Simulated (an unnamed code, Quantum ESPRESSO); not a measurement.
## PrO (Fm-3m): zone-centre phonons

Wanted: the vibrations of PrO (Fm-3m) at Γ, by two programs.

Calculated with Quantum ESPRESSO 7.5; DFT PBEsol, scalar-relativistic, plane waves, PseudoDojo norm-conserving, 4f in core pseudopotentials.

### Step 1. The structure

It takes space group Fm-3m (No. 225, cubic). Conventional cell: a = 5.079 Å, b = 5.079 Å, c = 5.079 Å, α = 90.00°, β = 90.00°, γ = 90.00°. Nearest to Pr lie 6 O at 2.54 Å. Nearest to O lie 6 Pr at 2.54 Å. Farther neighbours and most contacts between anions are not listed.

As a file:

```cif
data_structure
_symmetry_space_group_name_H-M 'P 1'
_symmetry_Int_Tables_number 1
_cell_length_a 3.5912
_cell_length_b 3.5912
_cell_length_c 3.5912
_cell_angle_alpha 60.000
_cell_angle_beta 60.000
_cell_angle_gamma 60.000
_cell_volume 32.75
loop_
_atom_site_label
_atom_site_type_symbol
_atom_site_fract_x
_atom_site_fract_y
_atom_site_fract_z
_atom_site_occupancy
Pr1 Pr 0.00000 0.00000 0.00000 1
O2 O 0.50000 0.50000 0.50000 1
```

### Step 2. A probe with smearing

Before anything dear is run, a loose run with smearing shows whether this is a metal and how far the cell is from rest.

probe.in

```
 &control
    calculation='scf',
    prefix='x',
    outdir='./tmp',
    pseudo_dir='./pseudo',
    tprnfor=.true.,
    tstress=.true.,
    verbosity='high',
 /
 &system
    ibrav=0,
    nat=2,
    ntyp=2,
    ecutwfc=72.0,
    input_dft='pbesol',
    occupations='smearing',
    smearing='gaussian',
    degauss=0.01,
 /
 &electrons
    conv_thr=1.0d-07,
    mixing_beta=0.7,
    electron_maxstep=100,
 /
ATOMIC_SPECIES
 Pr    140.9077  Pr.upf
 O      15.9990  O.upf
CELL_PARAMETERS angstrom
    -2.539366550    0.000000000    2.539366550
     0.000000000    2.539366550    2.539366550
    -2.539366550    2.539366550    0.000000000
ATOMIC_POSITIONS crystal
 Pr     0.000000000   0.000000000   0.000000000
 O      0.500000000   0.500000000   0.500000000
K_POINTS automatic
 6 6 6 0 0 0
```

Started as:

```bash
OMP_NUM_THREADS=1 mpirun -n 4 pw.x -nk 4 -in probe.in > probe.out
```

What it wrote:

```text
[banners, grids, parts of the stress and lines that vanish by symmetry left out]
Program PWSCF v.7.5
     IMPORTANT: XC functional enforced from input :
     Exchange-correlation= PBESOL
                           (   1   4  10   8   0   0   0)
[...]
kinetic-energy cutoff     =      72.0000  Ry
     charge density cutoff     =     288.0000  Ry
     scf convergence threshold =      1.0E-07
[...]
Exchange-correlation= PBESOL
                           (   1   4  10   8   0   0   0)
[...]
48 Sym. Ops., with inversion, found
[...]
(     0          1          0      )
                  (     0          0          1      )
[...]
(  0.0000000  1.0000000  0.0000000 )
                  ( -0.0000000 -0.0000000  1.0000000 )
[...]
(     1          0         -1      )
[...]
( -0.0000000 -1.0000000 -0.0000000 )
[...]
(     0          1         -1      )
                  (     0          1          0      )
[...]
( -1.0000000  0.0000000  0.0000000 )
                  (  0.0000000  1.0000000 -0.0000000 )
[...]
number of k points=    16  Gaussian smearing, width (Ry)=  0.0100
[...]
End of self-consistent calculation
[...]
the Fermi energy is    15.2344 ev
!    total energy              =    -106.77287891 Ry
[...]
convergence has been achieved in   7 iterations
[...]
atom    1 type  1   force =    -0.00000000   -0.00000000    0.00000000
     atom    2 type  2   force =     0.00000000    0.00000000    0.00000000
[...]
Total force =     0.000000     Total SCF correction =     0.000000
[...]
total   stress  (Ry/bohr**3)                   (kbar)     P=      -44.04
[...]
XML data file, charge density, pseudopotentials, collected wavefunctions

   JOB DONE.
```

Run time: 2.3 s. Hardware: 4 MPI ranks of Arm Neoverse V2, shared host; 8.8 s of CPU time.

Numbers from this step:

* volume per atom: 16.37 Å³
* pressure: -4.404 GPa
* gap on the k-mesh: 0 eV

No gap opens on this mesh, so smearing is kept; the start stands at -4.4 GPa.

### Step 3. Relaxing the cell and atoms

Frequencies change by per cents with a per cent of volume, so the structure is first brought to rest at this level of theory.

relax.in

```
 &control
    calculation='vc-relax',
    prefix='x',
    outdir='./tmp',
    pseudo_dir='./pseudo',
    tprnfor=.true.,
    tstress=.true.,
    forc_conv_thr=2.0d-05,
    etot_conv_thr=1.0d-07,
    nstep=40,
 /
 &system
    ibrav=0,
    nat=2,
    ntyp=2,
    ecutwfc=72.0,
    input_dft='pbesol',
    occupations='smearing',
    smearing='mv',
    degauss=0.02,
 /
 &electrons
    conv_thr=1.0d-11,
    mixing_beta=0.7,
    electron_maxstep=100,
 /
 &ions
 /
 &cell
    press_conv_thr=0.1,
 /
ATOMIC_SPECIES
 Pr    140.9077  Pr.upf
 O      15.9990  O.upf
CELL_PARAMETERS angstrom
    -2.539366550    0.000000000    2.539366550
     0.000000000    2.539366550    2.539366550
    -2.539366550    2.539366550    0.000000000
ATOMIC_POSITIONS crystal
 Pr     0.000000000   0.000000000   0.000000000
 O      0.500000000   0.500000000   0.500000000
K_POINTS automatic
 10 10 10 0 0 0
```

Started as:

```bash
OMP_NUM_THREADS=1 mpirun -n 4 pw.x -nk 4 -in relax.in > relax.out
```

What it wrote:

```text
[banners, grids, parts of the stress and lines that vanish by symmetry left out]
[banner, memory and clock lines left out]
Program PWSCF v.7.5

[...]
Exchange-correlation= PBESOL
                           (   1   4  10   8   0   0   0)
[...]
kinetic-energy cutoff     =      72.0000  Ry
     charge density cutoff     =     288.0000  Ry
     scf convergence threshold =      1.0E-11
[...]
energy convergence thresh.=      1.0E-07
     force convergence thresh. =      2.0E-05
     press convergence thresh. =      1.0E-01
     Exchange-correlation= PBESOL
                           (   1   4  10   8   0   0   0)
[...]
48 Sym. Ops., with inversion, found
[...]
number of k points=    47  Marzari-Vanderbilt smearing, width (Ry)=  0.0200
[...]
End of self-consistent calculation
[...]
the Fermi energy is    15.0561 ev
!    total energy              =    -106.76937549 Ry
[...]
convergence has been achieved in  12 iterations
[...]
atom    1 type  1   force =     0.00000000    0.00000000    0.00000000
     atom    2 type  2   force =     0.00000000    0.00000000    0.00000000
     Total force =     0.000000     Total SCF correction =     0.000000
[...]
total   stress  (Ry/bohr**3)                   (kbar)     P=      -43.73
[...]
number of bfgs steps    =   0
[...]
CELL_PARAMETERS (angstrom)
[...]
ATOMIC_POSITIONS (crystal)
Pr               0.0000000000        0.0000000000        0.0000000000
O                0.5000000000        0.5000000000        0.5000000000
[...]
New effective cutoffs (rho, wfc):  290.17   73.07
[...]
End of self-consistent calculation
[...]
the Fermi energy is    15.4155 ev
!    total energy              =    -106.77031766 Ry
[...]
convergence has been achieved in   7 iterations
[...]
atom    1 type  1   force =    -0.00000000    0.00000000   -0.00000000
     atom    2 type  2   force =     0.00000000   -0.00000000    0.00000000
     Total force =     0.000000     Total SCF correction =     0.000000
[...]
total   stress  (Ry/bohr**3)                   (kbar)     P=      -12.30
[...]
number of bfgs steps    =   1
[...]
CELL_PARAMETERS (angstrom)
[...]
ATOMIC_POSITIONS (crystal)
Pr              -0.0000000000       -0.0000000000        0.0000000000
O                0.5000000000        0.5000000000        0.5000000000
[...]
New effective cutoffs (rho, wfc):  291.85   73.49
[...]
End of self-consistent calculation
[...]
the Fermi energy is    15.5556 ev
!    total energy              =    -106.77039153 Ry
[...]
convergence has been achieved in   7 iterations
[...]
atom    1 type  1   force =     0.00000000    0.00000000    0.00000000
     atom    2 type  2   force =     0.00000000    0.00000000    0.00000000
     Total force =     0.000000     Total SCF correction =     0.000000
[...]
total   stress  (Ry/bohr**3)                   (kbar)     P=        0.69
[...]
number of bfgs steps    =   2
[...]
CELL_PARAMETERS (angstrom)
[...]
ATOMIC_POSITIONS (crystal)
[...]
New effective cutoffs (rho, wfc):  291.76   73.46
[...]
End of self-consistent calculation
[...]
the Fermi energy is    15.5482 ev
!    total energy              =    -106.77039175 Ry
[...]
convergence has been achieved in   5 iterations
[...]
atom    1 type  1   force =    -0.00000000   -0.00000000    0.00000000
     atom    2 type  2   force =     0.00000000    0.00000000    0.00000000
     Total force =     0.000000     Total SCF correction =     0.000000
[...]
total   stress  (Ry/bohr**3)                   (kbar)     P=       -0.01
[...]
number of bfgs steps    =   3
[...]
small trust_radius: resetting bfgs history
[...]
CELL_PARAMETERS (angstrom)
[...]
ATOMIC_POSITIONS (crystal)
[...]
New effective cutoffs (rho, wfc):  291.76   73.46
[...]
End of self-consistent calculation
[...]
the Fermi energy is    15.5482 ev
!    total energy              =    -106.77039176 Ry
[...]
convergence has been achieved in   3 iterations
[...]
atom    1 type  1   force =     0.00000000    0.00000000   -0.00000000
     atom    2 type  2   force =    -0.00000000   -0.00000000   -0.00000000
     Total force =     0.000000     Total SCF correction =     0.000000
[...]
total   stress  (Ry/bohr**3)                   (kbar)     P=       -0.00
[...]
bfgs converged in   5 scf cycles and   4 bfgs steps
[...]
End of BFGS Geometry Optimization
     Final enthalpy           =    -106.7703917550 Ry
     File ./tmp/x.bfgs deleted, as requested
[...]
CELL_PARAMETERS (angstrom)
[...]
ATOMIC_POSITIONS (crystal)
Pr               0.0000000000       -0.0000000000       -0.0000000000
O                0.5000000000        0.5000000000        0.5000000000
[...]
Final scf calculation at the relaxed structure.
[...]
kinetic-energy cutoff     =      72.0000  Ry
     charge density cutoff     =     288.0000  Ry
     scf convergence threshold =      1.0E-13
[...]
press convergence thresh. =      1.0E-01
     Exchange-correlation= PBESOL
                           (   1   4  10   8   0   0   0)
[...]
48 Sym. Ops., with inversion, found
[...]
number of k points=    47  Marzari-Vanderbilt smearing, width (Ry)=  0.0200
[...]
End of self-consistent calculation
[...]
the Fermi energy is    15.5483 ev
!    total energy              =    -106.77017554 Ry
[...]
convergence has been achieved in  12 iterations
[...]
atom    1 type  1   force =    -0.00000000   -0.00000000    0.00000000
     atom    2 type  2   force =     0.00000000    0.00000000   -0.00000000
     Total force =     0.000000     Total SCF correction =     0.000000
[...]
total   stress  (Ry/bohr**3)                   (kbar)     P=       -1.52
[...]
XML data file, charge density, pseudopotentials, collected wavefunctions
```

It took 28 s on 4 MPI ranks; 1.9 min of CPU time.

Step by step:

```tsv
step	energy less that of the first step (eV)	largest force (eV/Å)	pressure (GPa)	volume (Å³)
1	0.0000	0.0000	-4.37	32.75
2	-0.0128	0.0000	-1.23	32.02
3	-0.0138	0.0000	0.07	31.75
4	-0.0138	0.0000	0.00	31.76
5	-0.0138	0.0000	0.00	31.76
6	-0.0109	0.0000	-0.15	31.76
```

```tsv
conventional cell, symmetrised	before	after	change
a (Å)	5.079	5.027	-1.0 %
b (Å)	5.079	5.027	-1.0 %
c (Å)	5.079	5.027	-1.0 %
volume (Å³/atom)	16.37	15.88	-3.0 %
```

Final coordinates:

```
CELL_PARAMETERS angstrom
-2.51364 0.00000 2.51364
0.00000 2.51364 2.51364
-2.51364 2.51364 0.00000
ATOMIC_POSITIONS crystal
Pr 0.00000 0.00000 0.00000
O 0.50000 0.50000 0.50000
```

The last row of the table of steps is pw.x's closing run on a basis chosen anew for the final cell, so its energy can jump.

Numbers from this step:

```
volume per atom : 15.88 Å³
pressure        : -0.152 GPa
```

The volume changes by -3.0 % from the cell with which this run began.

### Step 4. Ground state

The response is built on this ground state, so it is converged far tighter than an energy would need. Smearing stays on, as the first look found no gap above 0.3 eV.

scf.in

```
 &control
    calculation='scf',
    prefix='x',
    outdir='./tmp',
    pseudo_dir='./pseudo',
    tprnfor=.true.,
    tstress=.true.,
 /
 &system
    ibrav=0,
    nat=2,
    ntyp=2,
    ecutwfc=72.0,
    input_dft='pbesol',
    occupations='smearing',
    smearing='mv',
    degauss=0.02,
 /
 &electrons
    conv_thr=1.0d-12,
    mixing_beta=0.7,
    electron_maxstep=100,
 /
ATOMIC_SPECIES
 Pr    140.9077  Pr.upf
 O      15.9990  O.upf
CELL_PARAMETERS angstrom
    -2.513638828    0.000000000    2.513638828
     0.000000000    2.513638828    2.513638828
    -2.513638828    2.513638828    0.000000000
ATOMIC_POSITIONS crystal
 Pr     0.000000000   0.000000000   0.000000000
 O      0.500000000   0.500000000   0.500000000
K_POINTS automatic
 12 12 12 0 0 0
```

Started as:

```bash
OMP_NUM_THREADS=1 mpirun -n 4 pw.x -nk 4 -in scf.in > scf.out
```

What it wrote:

```text
[banners, grids, parts of the stress and lines that vanish by symmetry left out]
[banner, memory and clock lines left out]
Program PWSCF v.7.5

[...]
Exchange-correlation= PBESOL
                           (   1   4  10   8   0   0   0)
[...]
kinetic-energy cutoff     =      72.0000  Ry
     charge density cutoff     =     288.0000  Ry
     scf convergence threshold =      1.0E-12
[...]
Exchange-correlation= PBESOL
                           (   1   4  10   8   0   0   0)
[...]
48 Sym. Ops., with inversion, found
[...]
number of k points=    72  Marzari-Vanderbilt smearing, width (Ry)=  0.0200
[...]
End of self-consistent calculation
[...]
the Fermi energy is    15.5321 ev
!    total energy              =    -106.77070409 Ry
[...]
convergence has been achieved in  12 iterations
[...]
atom    1 type  1   force =    -0.00000000    0.00000000   -0.00000000
     atom    2 type  2   force =     0.00000000    0.00000000   -0.00000000
     Total force =     0.000000     Total SCF correction =     0.000000
[...]
total   stress  (Ry/bohr**3)                   (kbar)     P=       -1.89
[...]
XML data file, charge density, pseudopotentials, collected wavefunctions
```

Elapsed: 9.6 s, on 4 MPI ranks; 38 s of CPU time.

Read from the output:

```
pressure : -0.1890 GPa
```

The cell stands at -0.19 GPa, close enough for phonons.

### Step 5. Linear response at Γ

At q = 0 one unit cell holds all displacements; symmetry groups them into irreducible representations that are solved one by one. With smeared occupations no response to a homogeneous field can be asked.

ph.in

```
phonons
 &inputph
    prefix='x',
    outdir='./tmp',
    fildyn='g.dyn',
    tr2_ph=1.0d-18,
    alpha_mix(1)=0.4,
    nmix_ph=8,
 /
0.000000000 0.000000000 0.000000000
```

Started as:

```bash
OMP_NUM_THREADS=1 mpirun -n 4 ph.x -nk 4 -in ph.in > ph.out
```

What it wrote:

```text
[banners, grids, parts of the stress and lines that vanish by symmetry left out]
[banner, memory and clock lines left out]
Program PHONON v.7.5

     ./tmp/x.save/

     IMPORTANT: XC functional enforced from input :
     Exchange-correlation= PBESOL
                           (   1   4  10   8   0   0   0)
     Any further DFT definition will be discarded
     Please, verify this is what you really want

     G-vector sticks info

     Check: negative core charge=   -0.000003
     Reading collected, re-writing distributed wavefunctions in ./tmp/

     Number and degeneracy of irreps per q-point
       N         xq(1)         xq(2)         xq(3)   N irreps
       1   0.000000000   0.000000000   0.000000000       2
        3   3

     Calculation of q =    0.0000000   0.0000000   0.0000000

     phonons

     bravais-lattice index     =            0
     lattice parameter (alat)  =       6.7176  a.u.
     unit-cell volume          =     214.3558 (a.u.)^3
     number of atoms/cell      =            2
     number of atomic types    =            2
     kinetic-energy cut-off    =      72.0000  Ry
     charge density cut-off    =     288.0000  Ry
     convergence threshold     =      1.0E-18
     beta                      =       0.4000
     number of iterations used =            8
     Exchange-correlation= PBESOL
                           (   1   4  10   8   0   0   0)

     celldm(1)=    6.71764  celldm(2)=    0.00000  celldm(3)=    0.00000
     celldm(4)=    0.00000  celldm(5)=    0.00000  celldm(6)=    0.00000

     crystal axes: (cart. coord. in units of alat)
               a(1) = ( -0.7071  0.0000  0.7071 )
               a(2) = (  0.0000  0.7071  0.7071 )
               a(3) = ( -0.7071  0.7071  0.0000 )

     reciprocal axes: (cart. coord. in units 2 pi/alat)
               b(1) = ( -0.7071 -0.7071  0.7071 )
               b(2) = (  0.7071  0.7071  0.7071 )
               b(3) = ( -0.7071  0.7071 -0.7071 )

     Atoms inside the unit cell:

     Cartesian axes

     site n.  atom      mass           positions (alat units)
        1  Pr    140.9077   tau(    1) = (    0.00000    0.00000    0.00000  )
        2  O      15.9990   tau(    2) = (   -0.70711    0.70711    0.70711  )

     Computing dynamical matrix for
                    q = (   0.0000000   0.0000000   0.0000000 )

     49 Sym.Ops. (with q -> -q+G )

     G cutoff =  329.2049  (  17573 G-vectors)     FFT grid: ( 40, 40, 40)

     number of k points=    72  Marzari-Vanderbilt smearing, width (Ry)=  0.0200
                       cart. coord. in units 2pi/alat
        k(    1) = (   0.0000000   0.0000000   0.0000000), wk =   0.0011574
        k(    2) = (  -0.0589256   0.0589256  -0.0589256), wk =   0.0092593
        k(    3) = (  -0.1178511   0.1178511  -0.1178511), wk =   0.0092593
        [... further k-points left out ...]

     PseudoPot. # 1 for Pr read from file:
     ./pseudo/Pr.upf
     Pseudo is Norm-conserving + core correction, Zval = 11.0
     Using radial grid of 1772 points,  7 beta functions with:
                l(1) =   0
                l(2) =   0
                l(3) =   1
                l(4) =   1
                l(5) =   2
                l(6) =   2
                l(7) =   3

     PseudoPot. # 2 for O  read from file:
     ./pseudo/O.upf
     Pseudo is Norm-conserving + core correction, Zval =  6.0
     Using radial grid of  936 points,  5 beta functions with:
                l(1) =   0
                l(2) =   0
                l(3) =   1
                l(4) =   1
                l(5) =   2

     Mode symmetry, O_h (m-3m)  point group:

     Atomic displacements:
     There are    2 irreducible representations

     Representation     1      3 modes -  To be done

     Representation     2      3 modes -  To be done

     Alpha used in Ewald sum =   2.8000

     Representation #   1 modes #   1   2   3

     Self-consistent Calculation
      thresh= 1.000E-02 alpha_mix =  0.400 |ddv_scf|^2 =  7.161E-07
      thresh= 8.462E-05 alpha_mix =  0.400 |ddv_scf|^2 =  8.828E-08
      thresh= 2.971E-05 alpha_mix =  0.400 |ddv_scf|^2 =  6.846E-10
      thresh= 2.617E-06 alpha_mix =  0.400 |ddv_scf|^2 =  3.385E-11
      thresh= 5.818E-07 alpha_mix =  0.400 |ddv_scf|^2 =  6.635E-13
      thresh= 8.145E-08 alpha_mix =  0.400 |ddv_scf|^2 =  8.652E-14
      thresh= 2.941E-08 alpha_mix =  0.400 |ddv_scf|^2 =  4.506E-16
      thresh= 2.123E-09 alpha_mix =  0.400 |ddv_scf|^2 =  1.402E-17
      thresh= 3.744E-10 alpha_mix =  0.400 |ddv_scf|^2 =  8.593E-19

     End of self-consistent calculation

     Convergence has been achieved

     Representation #   2 modes #   4   5   6

     Self-consistent Calculation
      thresh= 1.000E-02 alpha_mix =  0.400 |ddv_scf|^2 =  3.616E-07
      thresh= 6.014E-05 alpha_mix =  0.400 |ddv_scf|^2 =  3.717E-08
      thresh= 1.928E-05 alpha_mix =  0.400 |ddv_scf|^2 =  1.128E-09
      thresh= 3.358E-06 alpha_mix =  0.400 |ddv_scf|^2 =  1.608E-12
      thresh= 1.268E-07 alpha_mix =  0.400 |ddv_scf|^2 =  4.152E-13
      thresh= 6.443E-08 alpha_mix =  0.400 |ddv_scf|^2 =  2.652E-14
      thresh= 1.629E-08 alpha_mix =  0.400 |ddv_scf|^2 =  4.142E-16
      thresh= 2.035E-09 alpha_mix =  0.400 |ddv_scf|^2 =  5.506E-18
      thresh= 2.346E-10 alpha_mix =  0.400 |ddv_scf|^2 =  7.096E-19

     End of self-consistent calculation

     Convergence has been achieved

     Number of q in the star =    1
     List of q in the star:
          1   0.000000000   0.000000000   0.000000000

     Diagonalizing the dynamical matrix

     q = (    0.000000000   0.000000000   0.000000000 )

 **************************************************************************
     freq (    1) =      -0.523272 [THz] =     -17.454470 [cm-1]
     freq (    2) =      -0.523272 [THz] =     -17.454470 [cm-1]
     freq (    3) =      -0.523272 [THz] =     -17.454470 [cm-1]
     freq (    4) =      11.067103 [THz] =     369.158810 [cm-1]
     freq (    5) =      11.067103 [THz] =     369.158810 [cm-1]
     freq (    6) =      11.067103 [THz] =     369.158810 [cm-1]
 **************************************************************************

     Mode symmetry, O_h (m-3m)  point group:

     freq (   1-   3) =        -17.5  [cm-1]   --> T_1u G_15  G_4- I
     freq (   4-   6) =        369.2  [cm-1]   --> T_1u G_15  G_4- I
```

Run time: 1.9 min. Hardware: 4 MPI ranks.

Read from the output:

| Property | Result |
| --- | --- |
| largest acoustic frequency at the zone centre before the sum rule | -17.45 cm⁻¹ |
| highest optical zone-centre mode (no LO-TO term) | 369.2 cm⁻¹ |
| lowest optical zone-centre mode | 369.2 cm⁻¹ |

The acoustic modes at Γ come out as far as 17.4 cm⁻¹ from zero, where they should vanish, a sizeable error of basis and grid or of the response kernel of this functional.

[end of part 1 of 2]

[Host names and launcher messages were left out of these logs when they were recorded.]

[Logs are printed without paths, hosts, clocks, repeated set-up lines and the standing remarks that a program may print on its own settings, such as how far it seeks lower states.]

[Hosts, paths, dates, database ids (printed as entryN), source tags and the programs' standing remarks are cut or masked in the printed files.]
